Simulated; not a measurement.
Records of electronic-structure calculations.

```
! title: AlCo (Pm-3m): relaxation for a chemical potential
! method: plane-wave PAW DFT, r2SCAN; relaxation of a reference phase for chemical potentials; PAW set soft_1
! program: unnamed code
! settings: cutoff 500 eV, 14×14×14 k-mesh, smearing width 0.05 eV, PAW set soft 1
! cost: 1 run, 5.6 s in all on 4 threads of Arm Neoverse V1, shared host (the runs of this entry)
! notes: This run has no spin polarisation, although Co can carry a moment.
! formation energy from Al (fcc) and Co (hcp): -0.542 eV/atom
! volume per atom, start and end: 11.21 and 11.24 Å³
! cell vectors at the end, lengths: 2.822, 2.822, 2.822 Å
CELL_PARAMETERS angstrom
2.82220 0.00000 0.00000
0.00000 2.82220 0.00000
0.00000 0.00000 2.82220
ATOMIC_POSITIONS crystal
Al 0.00000 0.00000 0.00000
Co 0.50000 0.50000 0.50000
```

[Logs are printed without paths, hosts, clocks, repeated set-up lines and the standing remarks that a program may print on its own settings, such as how far it seeks lower states.]

[Hosts, paths, dates, database ids (printed as entryN), source tags and the programs' standing remarks are cut or masked in the printed files.]
